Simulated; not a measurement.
**SiC (P6_3mc): V_C (site 1), q = −2**

Wanted: the geometry of V_C (site 1) at charge −2 in SiC (P6_3mc), and the states that it brings. We take a cell of 108 host atoms with 1 C taken out.

Method: plane-wave PAW DFT, r2SCAN and PBEsol; relaxation and single points of a defect supercell at fixed charge in a uniform background.

This is a report of a sequence of runs, with most program output left out.

### Step 1. The starting structure

The cell holds 107 atoms: 54 Si and 53 C. Cell: a = 9.236 Å, b = 9.236 Å, c = 15.108 Å, α = 90.0°, β = 90.0°, γ = 120.0°. It derives from SiC (space group P6_3mc). Nearest the centre at fractional (0.556, 0.444, 0.542): Si88 at 1.89 Å, Si53 at 1.89 Å, Si100 at 1.89 Å, Si51 at 1.89 Å, C47 at 3.08 Å, C94 at 3.08 Å, C106 at 3.08 Å, C11 at 3.08 Å. The cell carries charge −2.

Known beforehand: the electronic dielectric constant, (7.09, 7.09, 7.35), and the static one, (10.43, 10.43, 10.95), computed on the host (DFPT, PBEsol, on the r2SCAN cell), and a cell off the functional's own equilibrium shifts the ionic part.

The cell's shortest repeat is 9.2 Å.

The total moment is held at 2 μB.

### Step 2. Relaxing the atoms, r2SCAN

Random displacements of about 0.05 Å break the site symmetry at the start, so that the relaxation can reach a distorted minimum if there is one. Forces are taken at one point at (¼, ¼, ¼). The cell holds 2 electrons more than the neutral one, with a uniform background that keeps it neutral on the whole. The moment is locked at 2 μB to get this spin state; other moments, where tried, are runs of their own.

qm2_M2.relax/input.yaml reads:

```yaml
crystal:
  lattice:
    - [3.07866498, 0.0, 0.0]
    - [-1.53933249, 2.66620208, 0.0]
    - [0.0, 0.0, 15.1078644]
  atoms:
    - { symbol: Si, position: [0.33333333, 0.66666667, 0.8329854] }
    - { symbol: Si, position: [0.66666667, 0.33333333, 0.3329854] }
    - { symbol: Si, position: [0.66666667, 0.33333333, 0.66650102] }
    - { symbol: Si, position: [0.33333333, 0.66666667, 0.16650102] }
    - { symbol: Si, position: [0.0, 0.0, 0.49972248] }
    - { symbol: Si, position: [0.0, 0.0, 0.99972248] }
    - { symbol: C, position: [0.0, 0.0, 0.87436694] }
    - { symbol: C, position: [0.0, 0.0, 0.37436694] }
    - { symbol: C, position: [0.33333333, 0.66666667, 0.70799668] }
    - { symbol: C, position: [0.66666667, 0.33333333, 0.20799668] }
    - { symbol: C, position: [0.66666667, 0.33333333, 0.54152848] }
    - { symbol: C, position: [0.33333333, 0.66666667, 0.04152848] }
  supercell: [3, 3, 1]
  defects: [{ vacancy: 58 }]
total_charge: -2
basis:
  ecutwfc: 500
  xc_grid: 2
hamiltonian:
  xc: r2scan
  pseudopotentials: { kind: paw, paw: { folder: soft_1 } }
kpoints:
  mp_grid: { grid: [1, 1, 1], shift: [0.25, 0.25, 0.25] }
magnetization:
  spin_polarized: true
  initial_magnetization: 2
  spin_locking: { lock_magnetization: hard }
scf:
  occupations: { method: fixed }
  max_iter: 60
output:
  forces: true
  charged_corrections:
    epsilon: [7.09, 7.09, 7.35]
    static_epsilon: [10.43, 10.43, 10.95]
relax:
  f_tol: 0.02
  max_steps: 80
  random_displacement: { amplitude: 0.05, seed: 7301 }
checkpoint:
  write: "../qm2_M2.relax.run"
  compress: false
  write_wavefunctions: true
  write_every: 100000
```

Launch:

```bash
$ dft run input.yaml --threads 4 --pin off --max-ram 15073MiB --backend cpu --events-out ev --progress --plain --runs-dir out
```

The job ended after 10 min (4 threads of Arm Neoverse V2, shared host; peak memory 5.2 GiB).

Step by step:

| step | energy less that of the first step (eV) | largest force component (eV/Å) |
| --- | --- | --- |
| 1 | 0.0000 | 2.2652 |
| 2 | -2.9758 | 1.2720 |
| 3 | -4.1484 | 0.3974 |
| 4 | -4.2211 | 0.2726 |
| 5 | -4.2365 | 0.3657 |
| 6 | -4.2838 | 0.2393 |
| 7 | -4.0178 | 1.1178 |
| 8 | -4.3041 | 0.0951 |
| 9 | -4.3068 | 0.0461 |
| 10 | -4.3072 | 0.0136 |

Relaxation step 7 was tried and not accepted.

The atoms that moved most (Å, from the sites as typed, ahead of the random displacement, the mean shift of all atoms taken out):

| atom | dx | dy | dz | length |
| --- | --- | --- | --- | --- |
| Si51 | 0.016 | 0.113 | -0.200 | 0.230 |
| Si100 | 0.008 | -0.140 | 0.171 | 0.221 |
| Si88 | -0.200 | 0.031 | 0.032 | 0.205 |
| Si53 | 0.171 | 0.010 | 0.018 | 0.172 |
| C45 | 0.005 | 0.043 | -0.035 | 0.055 |
| Si37 | 0.008 | 0.023 | -0.047 | 0.053 |
| C103 | -0.010 | -0.022 | 0.042 | 0.049 |
| Si97 | -0.025 | -0.017 | 0.034 | 0.046 |

The largest force component ends at 0.0136 eV/Å, within the tolerance of 0.02 eV/Å. The energy fell by 4.31 eV, counted from the randomly displaced start.

The atoms nearest to the centre after the run:

| atom | distance (Å) |
| --- | --- |
| Si51 | 1.694 |
| Si100 | 1.699 |
| Si88 | 1.699 |
| Si53 | 1.739 |
| C45 | 3.030 |
| C103 | 3.038 |
| C94 | 3.042 |
| C23 | 3.055 |
| C47 | 3.091 |
| C91 | 3.094 |
| C57 | 3.094 |
| C70 | 3.095 |
| C106 | 3.100 |
| C11 | 3.107 |
| C92 | 3.112 |

### Step 3. Single point

Defect states can disperse in a cell of this size, so the energy is taken again at a 2×2×2 shifted mesh, on the relaxed structure. This run also reports how far each state near the gap is spread, and the spin density at the nuclei.

The sampling is now a 2×2×2 shifted mesh.

qm2_M2.point/input.yaml reads:

```yaml
crystal:
  checkpoint: "../qm2_M2.relax.run"
  host: checkpoint
total_charge: -2
basis:
  ecutwfc: 500
  xc_grid: 2
hamiltonian:
  xc: r2scan
  pseudopotentials: { kind: paw, paw: { folder: soft_1 } }
kpoints:
  mp_grid: { grid: [2, 2, 2], shift: [0.5, 0.5, 0.5] }
magnetization:
  spin_polarized: true
  initial_magnetization: 2
  spin_locking: { lock_magnetization: hard }
scf:
  occupations: { method: fermi_dirac, width: 0.01 }
  max_iter: 60
output:
  forces: true
  eigenvalues: true
  charged_corrections:
    epsilon: [7.09, 7.09, 7.35]
    static_epsilon: [10.43, 10.43, 10.95]
    defect_position: [0.555556, 0.444444, 0.541528]
  eigenstates: { localisation: true }
  populations: true
  efg: {}
checkpoint:
  read: "../qm2_M2.relax.run"
  write: "../qm2_M2.point.run"
  compress: false
  write_wavefunctions: false
  write_every: 100000
```

Wall time 7.1 min (4 threads); peak memory 9.1 GiB.

Under r2SCAN at a 2×2×2 shifted mesh the largest force component on this structure is 0.16 eV/Å, so it isn't at rest in these settings.

States next to the filling edge at the first k-point, on the run's own zero (eigenstates.tsv). The participation number counts the atoms that a state is spread over, of 107; bands count from 0.

| spin | band | energy (eV) | occupation | participation | largest share on | share |
| --- | --- | --- | --- | --- | --- | --- |
| down | 208 | 8.706 | 1.00 | 61.7 | C103 | 0.04 |
| down | 209 | 8.806 | 1.00 | 61.6 | C57 | 0.05 |
| down | 210 | 8.827 | 1.00 | 73.4 | C47 | 0.03 |
| down | 211 | 8.935 | 1.00 | 53.9 | C11 | 0.05 |
| down | 212 | 9.016 | 1.00 | 75.9 | C106 | 0.02 |
| down | 213 | 10.895 | 1.00 | 13.2 | Si53 | 0.15 |
| down | 214 | 12.018 | 0.00 | 68.4 | Si51 | 0.05 |
| down | 215 | 12.063 | 0.00 | 59.7 | Si88 | 0.06 |
| down | 216 | 12.202 | 0.00 | 58.2 | Si88 | 0.06 |
| down | 217 | 12.344 | 0.00 | 47.5 | Si100 | 0.08 |
| down | 218 | 12.566 | 0.00 | 61.5 | Si88 | 0.05 |
| up | 210 | 8.803 | 1.00 | 74.4 | C47 | 0.03 |
| up | 211 | 8.904 | 1.00 | 55.8 | C11 | 0.04 |
| up | 212 | 8.989 | 1.00 | 77.2 | C32 | 0.02 |
| up | 213 | 10.660 | 1.00 | 11.6 | Si53 | 0.19 |
| up | 214 | 11.127 | 1.00 | 12.3 | Si88 | 0.19 |
| up | 215 | 11.206 | 1.00 | 14.3 | Si51 | 0.14 |
| up | 216 | 12.091 | 0.00 | 77.0 | Si4 | 0.02 |
| up | 217 | 12.164 | 0.00 | 74.2 | Si16 | 0.02 |
| up | 218 | 12.402 | 0.00 | 76.7 | Si51 | 0.03 |
| up | 219 | 12.567 | 0.00 | 72.7 | Si100 | 0.03 |
| up | 220 | 12.721 | 0.00 | 94.0 | Si99 | 0.02 |

Under r2SCAN at the first k-point of a 2×2×2 shifted mesh, the highest filled state is spin up, spread over 14 of 107 atoms, and the lowest empty one, 0.81 eV above it, is spin down, spread over 68 of 107 atoms.

Valence electrons by atom (Löwdin), nearest atoms first, with the excess over far atoms of the same element, which can also hold differences between inequivalent host sites (the log counts sites from 0):

| atom | distance from the centre (Å) | electrons | excess |
| --- | --- | --- | --- |
| Si51 | 1.69 | 3.415 | 0.457 |
| Si100 | 1.70 | 3.399 | 0.441 |
| Si88 | 1.70 | 3.402 | 0.444 |
| Si53 | 1.74 | 3.411 | 0.453 |
| C45 | 3.03 | 4.952 | -0.033 |
| C103 | 3.04 | 4.963 | -0.022 |
| C94 | 3.04 | 4.956 | -0.028 |
| C23 | 3.06 | 4.954 | -0.031 |

The largest moments in the atoms' spheres: Si88 0.08, Si100 0.08, Si53 0.07, Si51 0.06, C94 0.05, C23 0.05 μB.

Contact couplings A = (2/3) μ0 ge μB gN μN ρs / (2S h), for each element's most abundant magnetic isotope:

| atom | isotope | distance from the centre (Å) | contact spin density (e/Å³) | A (MHz) |
| --- | --- | --- | --- | --- |
| Si100 | 29Si | 1.70 | 3.18 | -209.7 |
| Si88 | 29Si | 1.70 | 3.08 | -203.1 |
| Si53 | 29Si | 1.74 | 2.59 | -170.5 |
| Si51 | 29Si | 1.69 | 2.40 | -158.1 |
| C94 | 13C | 3.04 | 0.512 | 42.6 |
| C23 | 13C | 3.06 | 0.468 | 39.0 |
| C45 | 13C | 3.03 | 0.429 | 35.7 |
| C103 | 13C | 3.04 | 0.383 | 31.9 |
| Si17 | 29Si | 4.73 | 0.471 | -31.0 |
| C47 | 13C | 3.09 | 0.222 | 18.5 |

### Step 4. Single point on the relaxed structure, PBEsol

PBEsol on the same structure is run to see how far the result rests on the functional, though not on the errors that semilocal functionals share. This run also reports how far each state near the gap is spread, and the spin density at the nuclei.

qm2_M2.pbesol/input.yaml, as its differences from qm2_M2.point/input.yaml of step 3:

```diff
@@ -5,7 +5,7 @@
 basis:
-  ecutwfc: 500
+  ecutwfc: 420
   xc_grid: 2
 hamiltonian:
-  xc: r2scan
-  pseudopotentials: { kind: paw, paw: { folder: soft_1 } }
+  xc: pbesol
+  pseudopotentials: { kind: paw, paw: { folder: soft_1 }, xc_functional: pbe }
 kpoints:
@@ -30,4 +30,3 @@
 checkpoint:
-  read: "../qm2_M2.relax.run"
-  write: "../qm2_M2.point.run"
+  write: "../qm2_M2.pbesol.run"
   compress: false
```

It took 4.5 min on 4 threads; peak memory 6.7 GiB; 18 min of CPU time.

Under PBEsol at a 2×2×2 shifted mesh the largest force component on this structure is 0.28 eV/Å, so it isn't at rest in these settings.

Under PBEsol at the first k-point of a 2×2×2 shifted mesh, the highest filled state is spin up, spread over 16 of 107 atoms, and the lowest empty one, 0.35 eV above it, is spin down, spread over 24 of 107 atoms.

The largest moments in the atoms' spheres: Si88 0.07, Si100 0.07, Si53 0.06, Si51 0.06, C94 0.04, C23 0.04 μB.

Contact couplings A = (2/3) μ0 ge μB gN μN ρs / (2S h), for each element's most abundant magnetic isotope:

| atom | isotope | distance from the centre (Å) | contact spin density (e/Å³) | A (MHz) |
| --- | --- | --- | --- | --- |
| Si88 | 29Si | 1.70 | 2.63 | -172.9 |
| Si100 | 29Si | 1.70 | 2.55 | -167.6 |
| Si53 | 29Si | 1.74 | 2.15 | -141.8 |
| Si51 | 29Si | 1.69 | 1.91 | -125.8 |
| C94 | 13C | 3.04 | 0.439 | 36.6 |

From the caveats of place-levels on the r2SCAN run of this state at a 2×2×2 shifted mesh, each cut to its opening words:

- charge −2 (2 μB): it parts from the run at its places by a charge that spreads by about 1.4 Å along one vector (1.4 Å or more is wide), by its potential at epsilon [7.09, 7.09, [...]
- charge −2 (2 μB): flagged: stability check not made

### Step 5. Results

| Property | Result |
| --- | --- |
| charge | −2 |
| total moment | 2.00 μB, locked in the input |
| energy over the lowest state of this charge, uncorrected | 0.26 eV |
| energy gained in the first finished relaxation of this state as set up | 4.31 eV, from the randomly displaced start |
| largest displacement from the ideal sites (r2SCAN) | 0.23 Å |
| atoms nearest to the centre (r2SCAN) | Si 1.69, Si 1.70, Si 1.70, Si 1.74, C 3.03, C 3.04, C 3.04, C 3.06, C 3.09, C 3.09, C 3.09, C 3.10 Å |
| highest filled state at the first k-point (r2SCAN, 2×2×2 shifted mesh) | spin up, spread over 14 of 107 atoms |
| lowest empty state at the first k-point (r2SCAN, 2×2×2 shifted mesh) | 0.81 eV above it, spin down, spread over 68 of 107 atoms |
| highest filled state at the first k-point (PBEsol, 2×2×2 shifted mesh) | spin up, spread over 16 of 107 atoms |
| lowest empty state at the first k-point (PBEsol, 2×2×2 shifted mesh) | 0.35 eV above it, spin down, spread over 24 of 107 atoms |

What this shows: At charge −2 the cell relaxes by 4.31 eV from its start (a figure that depends in part on that start) in its first finished relaxation; after the last one (r2SCAN) atoms stand up to 0.23 Å from the ideal sites; at the first k-point (r2SCAN, 2×2×2 shifted mesh) the highest filled state is spread over 14 of 107 atoms and the lowest empty one lies 0.81 eV above it. place-levels (r2SCAN) holds charge −2 at 0 μB (lowest) and 2 μB (0.24 eV over the lowest), and puts (−1/−2) at 2.33 eV (no change of the lowest state) above the valence top, with a gap of 2.37 eV. Another run of this charge, with another spin or start, lies 0.26 eV lower under r2SCAN at a 2×2×2 shifted mesh, so this is not the ground state. The energy fell by 4.307 eV from the randomly displaced start; against the sites as typed, Si51 ends farthest off, by 0.23 Å, once the mean shift is taken out. Under r2SCAN at a 2×2×2 shifted mesh the largest force component on this structure is 0.16 eV/Å, so it isn't at rest in these settings. Limits (r2SCAN results): r2SCAN makes the gap too small and tends to spread out bound carriers; force components of up to 0.16 eV/Å remain in a run at the final settings.

[Logs are printed without paths, hosts, clocks, repeated set-up lines and the standing remarks that a program may print on its own settings, such as how far it seeks lower states.]

[Hosts, paths, dates, database ids (printed as entryN), source tags and the programs' standing remarks are cut or masked in the printed files.]

[A defect's name tells the site on which it was built; relaxed atoms can leave that site.]

[For some hosts the program warned that the k-mesh of the response run may be too coarse for force constants and the static dielectric constant; such warnings are not shown here.]
